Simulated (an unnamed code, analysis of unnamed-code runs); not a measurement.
## Charge state 0 of V_O (site 2) in Li3VO4 (Pmn2_1)

Aim: the structure, spin and electronic states of V_O (site 2) in Li3VO4 (Pmn2_1) with charge 0. The model is a cell of 128 host atoms with 1 O taken out.

Main program and level: unnamed code; plane-wave PAW DFT, LDA; relaxation and single points of a defect supercell.

**1. The structure**

The cell holds 127 atoms: 48 Li, 16 V and 63 O. Cell: a = 12.377 Å, b = 10.656 Å, c = 9.629 Å, α = 90.0°, β = 90.0°, γ = 90.0°. It derives from Li3VO4 (space group Pmn2_1). Nearest the centre at fractional (0.250, 0.568, 0.305): V8 at 1.70 Å, Li35 at 1.92 Å, Li34 at 1.92 Å, Li52 at 1.94 Å, O16 at 2.76 Å, O12 at 2.81 Å, O13 at 2.81 Å, Li37 at 2.89 Å.

The host's dielectric constants go in as inputs: (3.25, 3.13, 3.33) for the electrons alone, (6.65, 6.29, 7.70) with the ions, from a response run on this crystal (DFPT, PBEsol) at that run's own cell.

The cell's shortest repeat is 9.6 Å.

**2. Geometry, LDA**

Random displacements of about 0.08 Å break the site symmetry at the start, so that the relaxation can reach a distorted minimum if there is one. Forces are taken at the zone centre alone.

q0.relax_smeared/input.yaml reads:

```yaml
crystal:
  lattice:
    - [6.18849639, 0.0, 0.0]
    - [0.0, 5.3281041, 0.0]
    - [0.0, 0.0, 4.81457782]
  atoms:
    - { symbol: Li, position: [0.247425, 0.66717686, 0.01086476] }
    - { symbol: Li, position: [0.252575, 0.33282314, 0.51086476] }
    - { symbol: Li, position: [0.747425, 0.33282314, 0.51086476] }
    - { symbol: Li, position: [0.752575, 0.66717686, 0.01086476] }
    - { symbol: Li, position: [0.5, 0.16935852, 0.01129038] }
    - { symbol: Li, position: [0.0, 0.83064148, 0.51129038] }
    - { symbol: V, position: [0.0, 0.16893269, 0.00149756] }
    - { symbol: V, position: [0.5, 0.83106731, 0.50149756] }
    - { symbol: O, position: [0.2270665, 0.32074989, 0.11126628] }
    - { symbol: O, position: [0.0, 0.17122012, 0.64871975] }
    - { symbol: O, position: [0.7729335, 0.32074989, 0.11126628] }
    - { symbol: O, position: [0.2729335, 0.67925011, 0.61126628] }
    - { symbol: O, position: [0.7270665, 0.67925011, 0.61126628] }
    - { symbol: O, position: [0.5, 0.13528859, 0.61002623] }
    - { symbol: O, position: [0.0, 0.86471141, 0.11002623] }
    - { symbol: O, position: [0.5, 0.82877988, 0.14871975] }
  supercell: [2, 2, 2]
  defects: [{ vacancy: 45 }]
basis:
  ecutwfc: 420
  xc_grid: 2
hamiltonian:
  xc: lda
kpoints:
  mp_grid: { grid: [1, 1, 1] }
scf:
  occupations: { method: fermi_dirac, width: 0.01 }
  max_iter: 100
output:
  forces: true
  charged_corrections: { epsilon: [3.25, 3.13, 3.33], static_epsilon: [6.65, 6.29, 7.7] }
relax:
  f_tol: 0.01
  max_steps: 80
  random_displacement: { amplitude: 0.08, seed: 8 }
checkpoint:
  write: "../q0.relax_smeared.run"
  compress: false
  write_wavefunctions: true
  write_every: 100000
```

Started as:

```bash
dft run input.yaml --threads 4 --pin off --max-ram 7536MiB --backend cpu --events-out ev --progress --plain --runs-dir out
```

Numbers of over 12 decimals in the logs are rounded to 6 here.

Log:

```text
[... repeated set-up lines and file paths are left out, and long positions are rounded to six places ...]
Engine: dft, x86_64-unknown-linux-gnu
Pseudopotentials: kind: paw
Pseudopotential: Li, paw, valence charge 3, recommended cutoff 420 eV (normal), Li.paw
Pseudopotential: V, paw, valence charge 13, recommended cutoff 420 eV (normal), V.paw
Pseudopotential: O, paw, valence charge 6, recommended cutoff 420 eV (normal), O.paw
Functional definition: SPW92
  exchange = slater_x
  correlation = pw_c
Crystal: 127 atoms, lattice volume = 1270.007 Å³
Basis set: ecut = 420 eV, 24799 PW (Γ), exchange–correlation on 180×144×144 points (8 copies of the dense FFT grid, shifted against one another)
Bands: 492, of which v1, the nominal top of the filled ones, is band 365 counted from 1 (364 counted from 0)
Symmetry: 1 space group operations
k-points: 1
Non-local potential: Li, projectors of the file, l = 0: 3, l = 1: 2, l = 2: 1
Non-local potential: V, projectors of the file, l = 0: 3, l = 1: 2, l = 2: 3, l = 3: 1
Non-local potential: O, projectors of the file, l = 0: 2, l = 1: 2, l = 2: 1
PAW form: soft (Blöchl's): semilocal exchange-correlation on the pseudo side does not see the compensation charge
PAW frozen core: V, regenerated for the run's functional, and the local potential with it (the file was generated under x = pbe(κ = 0.804, μ = 0.219515), c = pbe(β = 0.066725))
PAW frozen core: O, regenerated for the run's functional, and the local potential with it (the file was generated under x = pbe(κ = 0.804, μ = 0.219515), c = pbe(β = 0.066725))
PAW one-centre angular grid: Li, 110 points (default); XC on 64 Gauss nodes
PAW one-centre angular grid: V, 590 points (default); XC on 64 Gauss nodes
PAW one-centre angular grid: O, 110 points (default); XC on 64 Gauss nodes
Initial density: superposition of atomic densities (neutral atoms: chi_scale 0, normalization atom), corrected by the library's trained network
Initial wavefunctions: pseudopotential atomic-orbital guess
Functional: x = slater, c = lda
SCF iter   1: F=—  HF=-90567.704374 eV  |F-HF|=—  |Δ(HF+E_count)|=         —  Δρ=1.70e-2  dr2=4.07e0  ethr=1.77e-3  ⟨swp⟩=5.0  Hψ=1634  notcnv=0  defer=77
preconditioner: auto → Resta (q_TF=auto, 2.488 Å⁻¹)  ε∞=5.0  [insulator: Δε(μ)=0.915 eV  Ē_g=11.692 eV  σ=0.010 eV  W_gap=1.00  n_scr=334 (ndim 8)  ℏωp=23.4 eV  f_vac=0.031  D(μ)=0.00/eV (n_scr^D=0)  ε∞_Penn≈5.0]
SCF iter   2: F=—  HF=-90566.996188 eV  |F-HF|=—  |Δ(HF+E_count)|=   7.08e-1  Δρ=1.45e-2  dr2=2.91e0  ethr=5.58e-4  ⟨swp⟩=2.0  Hψ=828  notcnv=0  defer=121
SCF iter   3: F=—  HF=-90566.673915 eV  |F-HF|=—  |Δ(HF+E_count)|=   3.22e-1  Δρ=6.60e-3  dr2=8.40e-1  ethr=3.98e-4  ⟨swp⟩=3.0  Hψ=934  notcnv=0  defer=121
SCF iter   4: F=—  HF=-90566.570135 eV  |F-HF|=—  |Δ(HF+E_count)|=   1.04e-1  Δρ=3.72e-3  dr2=2.32e-1  ethr=1.15e-4  ⟨swp⟩=3.0  Hψ=640  notcnv=0  defer=121
SCF iter   5: F=—  HF=-90566.528455 eV  |F-HF|=—  |Δ(HF+E_count)|=   4.17e-2  Δρ=1.17e-3  dr2=3.82e-2  ethr=3.18e-5  ⟨swp⟩=2.0  Hψ=573  notcnv=0  defer=121
SCF iter   6: F=—  HF=-90566.518838 eV  |F-HF|=—  |Δ(HF+E_count)|=   9.62e-3  Δρ=6.21e-4  dr2=9.01e-3  ethr=5.23e-6  ⟨swp⟩=2.0  Hψ=535  notcnv=0  defer=121
SCF iter   7: F=—  HF=-90566.516977 eV  |F-HF|=—  |Δ(HF+E_count)|=   1.86e-3  Δρ=4.26e-4  dr2=3.43e-3  ethr=1.23e-6  ⟨swp⟩=4.0  Hψ=680  notcnv=0  defer=121
SCF iter   8: F=—  HF=-90566.516320 eV  |F-HF|=—  |Δ(HF+E_count)|=   6.57e-4  Δρ=1.90e-4  dr2=5.83e-4  ethr=4.69e-7  ⟨swp⟩=2.0  Hψ=666  notcnv=0  defer=121
SCF iter   9: F=—  HF=-90566.518798 eV  |F-HF|=—  |Δ(HF+E_count)|=   2.48e-3  Δρ=8.75e-5  dr2=1.29e-4  ethr=7.99e-8  ⟨swp⟩=3.0  Hψ=579  notcnv=0  defer=118
SCF iter  10: F=—  HF=-90566.518783 eV  |F-HF|=—  |Δ(HF+E_count)|=   1.45e-5  Δρ=8.20e-5  dr2=1.07e-4  ethr=1.76e-8  ⟨swp⟩=2.0  Hψ=674  notcnv=0  defer=118
SCF iter  11: F=—  HF=-90566.518772 eV  |F-HF|=—  |Δ(HF+E_count)|=   1.13e-5  Δρ=3.99e-5  dr2=2.64e-5  ethr=1.46e-8  ⟨swp⟩=2.0  Hψ=643  notcnv=0  defer=118
SCF iter  12: F=—  HF=-90566.518769 eV  |F-HF|=—  |Δ(HF+E_count)|=   3.00e-6  Δρ=2.85e-5  dr2=1.39e-5  ethr=3.61e-9  ⟨swp⟩=2.0  Hψ=633  notcnv=0  defer=118
SCF iter  13: F=-90566.518767 eV  HF=-90566.518768 eV  |F-HF|=6.93e-7  |Δ(HF+E_count)|=   1.35e-6  Δρ=8.28e-6  dr2=1.34e-6  ethr=3.42e-10  ⟨swp⟩=2.0  Hψ=1220  notcnv=0
SCF 1 converged in 13 iterations: F = -90566.518767 eV  dr2 = 1.34e-6
  greatest PAW one-centre occupation: 1.000 electrons in one spin orbital (limit 2), on the Li atom at site 80 (counted from 0), in its partial waves of l = 0
relax step   1: F+E_penalty+E_count = -90566.51876699 eV  Δ(F+E_penalty+E_count) = +0.000e0 eV  max|allowed force component| = 7.722e0 eV/Å  Δτ_max = 0.0000 Å  (13 SCF iters, dr2 threshold 2.50e-6 eV, accepted)
[... the SCF cycles and remarks between the steps are left out from here to the last step ...]
relax step   2: F+E_penalty+E_count = -90571.18691080 eV  Δ(F+E_penalty+E_count) = -4.668e0 eV  max|allowed force component| = 3.608e0 eV/Å  Δτ_max = 0.1948 Å  (8 SCF iters, dr2 threshold 1.00e-4 eV, accepted)
relax step   3: F+E_penalty+E_count = -90573.27239249 eV  Δ(F+E_penalty+E_count) = -2.085e0 eV  max|allowed force component| = 2.181e-1 eV/Å  Δτ_max = 0.1189 Å  (8 SCF iters, dr2 threshold 1.00e-4 eV, accepted)
relax step   4: F+E_penalty+E_count = -90573.32638327 eV  Δ(F+E_penalty+E_count) = -5.399e-2 eV  max|allowed force component| = 5.720e-2 eV/Å  Δτ_max = 0.0261 Å  (8 SCF iters, dr2 threshold 2.97e-6 eV, accepted)
relax step   5: F+E_penalty+E_count = -90573.33226794 eV  Δ(F+E_penalty+E_count) = -5.885e-3 eV  max|allowed force component| = 2.116e-2 eV/Å  Δτ_max = 0.0098 Å  (9 SCF iters, dr2 threshold 2.04e-7 eV, accepted)
relax step   6: F+E_penalty+E_count = -90573.33274816 eV  Δ(F+E_penalty+E_count) = -4.802e-4 eV  max|allowed force component| = 2.972e-2 eV/Å  Δτ_max = 0.0362 Å  (9 SCF iters, accepted)
relax step   7: F+E_penalty+E_count = -90573.33274561 eV  Δ(F+E_penalty+E_count) = +2.549e-6 eV  max|allowed force component| = 3.514e-2 eV/Å  Δτ_max = 0.0332 Å  (9 SCF iters, dr2 threshold 1.21e-7 eV, rejected (line search))
SCF iter   1: F=—  HF=-90573.330898 eV  |F-HF|=—  |Δ(HF+E_count)|=         —  Δρ=3.86e-4  dr2=1.42e-3  ethr=2.44e-6  ⟨swp⟩=4.0  Hψ=1168  notcnv=0  defer=95
SCF iter   2: F=—  HF=-90573.330677 eV  |F-HF|=—  |Δ(HF+E_count)|=   2.21e-4  Δρ=2.22e-4  dr2=4.05e-4  ethr=1.95e-7  ⟨swp⟩=2.0  Hψ=915  notcnv=0  defer=95
SCF iter   3: F=—  HF=-90573.330678 eV  |F-HF|=—  |Δ(HF+E_count)|=   1.12e-6  Δρ=1.44e-4  dr2=2.84e-4  ethr=5.54e-8  ⟨swp⟩=2.0  Hψ=760  notcnv=0  defer=95
SCF iter   4: F=—  HF=-90573.330648 eV  |F-HF|=—  |Δ(HF+E_count)|=   2.95e-5  Δρ=8.41e-5  dr2=1.08e-4  ethr=3.89e-8  ⟨swp⟩=2.0  Hψ=759  notcnv=0  defer=95
SCF iter   5: F=—  HF=-90573.330647 eV  |F-HF|=—  |Δ(HF+E_count)|=   1.46e-6  Δρ=2.04e-5  dr2=4.79e-6  ethr=1.48e-8  ⟨swp⟩=2.0  Hψ=690  notcnv=0  defer=95
SCF iter   6: F=—  HF=-90573.333287 eV  |F-HF|=—  |Δ(HF+E_count)|=   2.64e-3  Δρ=2.23e-5  dr2=7.47e-6  ethr=6.56e-10  ⟨swp⟩=2.0  Hψ=747  notcnv=0  defer=95
SCF iter   7: F=—  HF=-90573.333286 eV  |F-HF|=—  |Δ(HF+E_count)|=   7.63e-7  Δρ=4.51e-6  dr2=2.25e-7  ethr=6.56e-10  ⟨swp⟩=2.0  Hψ=747  notcnv=0  defer=95
SCF iter   8: F=—  HF=-90573.333286 eV  |F-HF|=—  |Δ(HF+E_count)|=   5.36e-8  Δρ=3.11e-6  dr2=1.26e-7  ethr=1.37e-11  ⟨swp⟩=3.0  Hψ=1211  notcnv=0
SCF iter   9: F=-90573.333286 eV  HF=-90573.333286 eV  |F-HF|=4.54e-9  |Δ(HF+E_count)|=   1.34e-8  Δρ=9.00e-7  dr2=1.06e-8  ethr=1.37e-11  ⟨swp⟩=3.0  Hψ=1157  notcnv=0
SCF 8 converged in 9 iterations: F = -90573.333286 eV  dr2 = 1.06e-8
relax step   8: F+E_penalty+E_count = -90573.33328619 eV  Δ(F+E_penalty+E_count) = -5.380e-4 eV  max|allowed force component| = 4.594e-3 eV/Å  Δτ_max = 0.0166 Å  (9 SCF iters, accepted)
NSCF: frozen V_eff on 1 k-points
the band table was solved once a step of the walk had ended and its energy, with any forces and stress, was formed, with the checks that follow a solve (1631 applications of the Hamiltonian). They found nothing against the state; [...]
SCF converged after 9 iterations
Free energy (F): -90573.333286 eV
Harris-Foulkes:  -90573.333286 eV  (|F-HF|=4.54e-9)
Internal energy: -90573.333286 eV  (E = F + TS)
E sigma→0 (E₀):  -90573.333286 eV
Fermi energy:    6.778914 eV
--- Per-component energies (eV) ---
  E_band       = -9620.146722
  E_kinetic    = 17504.005930
  E_local      = -56716.986789  (includes V_loc(G=0)·N_el)
  E_nonlocal   = 841.999222
  E_hartree    = 21978.611975
  E_xc         = -7176.450746
  E_vxc        = -9215.681098  (∫ρ·V_xc dr)
  E_paw        = -27112.318748  (= ΣΔE_a)
  E_vpaw       = -5990.864951  (= ΣTr[D̂ρ^β])
  E_aug_tail   = 0.160869  (compensation charges beyond the density's cutoff)
  E_ewald      = -39903.999450
  E_core_change = 11.644450  (= ΣΔE_core)
  E_smearing   = -0.000000  (= −TS)
  E_closure    = 0.000000  (closes the sum)
  Σ components = -90573.333286   (vs F -90573.333286, Δ=0.00e0)
--- Forces (eV/Å), atoms counted from 1 ---
  atom   1  Li    -0.00036998    -0.00065004    -0.00090012
  atom   2  Li    -0.00015522     0.00062348    -0.00006772
  [... 5 atoms left out ...]
  atom   8  V     -0.00032026    -0.00045986     0.00229388
  [... 3 atoms left out ...]
  atom  12  O     -0.00044527    -0.00011733     0.00067308
  atom  13  O      0.00020370     0.00030000     0.00057289
  [... 2 atoms left out ...]
  atom  16  O      0.00011011     0.00035040    -0.00077726
  [... 15 atoms left out ...]
  atom  32  O     -0.00014760     0.00165544    -0.00051565
  [... 1 atom left out ...]
  atom  34  Li    -0.00042125     0.00126128    -0.00022111
  atom  35  Li     0.00067928     0.00108297    -0.00014709
  [... 1 atom left out ...]
  atom  37  Li    -0.00005332     0.00034087     0.00006622
  [... 5 atoms left out ...]
  atom  43  O      0.00011023    -0.00026976     0.00019222
  [... 8 atoms left out ...]
  atom  52  Li     0.00027196     0.00039483    -0.00459346
  [... 75 atoms left out ...]
  max |Σ_I F_I| component: 6.21e-6 eV/Å
--- Band table (eV) ---
  k-point 0: bands = ["-59.2219", "-59.2217", "-59.2029", "-59.2025", [... 484 left out ...] "14.1572", "14.2364", "14.2585", "14.2661"]
--- Relaxed structure (8 steps of the walk, 7 accepted, 0 SCFs on fresh bases) ---
  F+E_penalty+E_count = -90573.33328619 eV   max|allowed force component| = 4.594e-3 eV/Å
  atoms:
    - { symbol: Li, position: [0.122516, 0.334599, 0.005794] }
    - { symbol: Li, position: [0.125798, 0.167794, 0.256307] }
    [... 5 atoms left out ...]
    - { symbol: V, position: [0.249213, 0.398034, 0.245361] }
    [... 3 atoms left out ...]
    - { symbol: O, position: [0.131287, 0.341935, 0.310769] }
    - { symbol: O, position: [0.367130, 0.341920, 0.310779] }
    [... 2 atoms left out ...]
    - { symbol: O, position: [0.249211, 0.418851, 0.071442] }
    [... 15 atoms left out ...]
    - { symbol: O, position: [0.249203, 0.410701, 0.577318] }
    [... 1 atom left out ...]
    - { symbol: Li, position: [0.118772, 0.666641, 0.251168] }
    - { symbol: Li, position: [0.379630, 0.666646, 0.251175] }
    [... 1 atom left out ...]
    - { symbol: Li, position: [0.249208, 0.586380, 0.004744] }
    [... 5 atoms left out ...]
    - { symbol: O, position: [0.386492, 0.661231, 0.055016] }
    [... 8 atoms left out ...]
    - { symbol: Li, position: [0.249200, 0.580687, 0.522795] }
    [... 75 atoms left out ...]
```

Elapsed: 63 s, on 4 threads of Intel Xeon 6975P-C (Granite Rapids), shared host; peak memory 2.1 GiB.

Step by step:

| step | energy less that of the first step (eV) | largest force component (eV/Å) |
| --- | --- | --- |
| 1 | 0.0000 | 7.7221 |
| 2 | -4.6681 | 3.6079 |
| 3 | -6.7536 | 0.2181 |
| 4 | -6.8076 | 0.0572 |
| 5 | -6.8135 | 0.0212 |
| 6 | -6.8140 | 0.0297 |
| 7 | -6.8140 | 0.0351 |
| 8 | -6.8145 | 0.0046 |

Relaxation step 7 was tried and not accepted.

The atoms that moved most (Å, from the sites as typed, ahead of the random displacement, the mean shift of all atoms taken out):

| atom | dx | dy | dz | length |
| --- | --- | --- | --- | --- |
| V8 | 0.000 | -0.186 | -0.055 | 0.194 |
| Li52 | 0.000 | -0.042 | 0.162 | 0.168 |
| Li34 | -0.083 | 0.003 | -0.044 | 0.094 |
| Li35 | 0.083 | 0.003 | -0.044 | 0.094 |
| O13 | 0.054 | 0.025 | 0.047 | 0.076 |
| O12 | -0.054 | 0.025 | 0.047 | 0.076 |
| O16 | 0.000 | 0.048 | -0.031 | 0.057 |
| O32 | 0.000 | -0.039 | 0.026 | 0.046 |

The largest force component ends at 0.0046 eV/Å, within the tolerance of 0.01 eV/Å. The energy fell by 6.81 eV, counted from the randomly displaced start.

Neighbours of the ideal centre at the end:

| atom | distance (Å) |
| --- | --- |
| V8 | 1.897 |
| Li35 | 1.989 |
| Li34 | 2.005 |
| Li52 | 2.102 |
| O16 | 2.752 |
| O13 | 2.809 |
| O12 | 2.819 |
| Li37 | 2.898 |

(Continued in part 2 of 2.)

[Logs are printed without paths, hosts, clocks, repeated set-up lines and the standing remarks that a program may print on its own settings, such as how far it seeks lower states.]

[Hosts, paths, dates, database ids (printed as entryN), source tags and the programs' standing remarks are cut or masked in the printed files.]

[A defect's name tells the site on which it was built; relaxed atoms can leave that site.]

[For some hosts the program warned that the k-mesh of the response run may be too coarse for force constants and the static dielectric constant; such warnings are not shown here.]
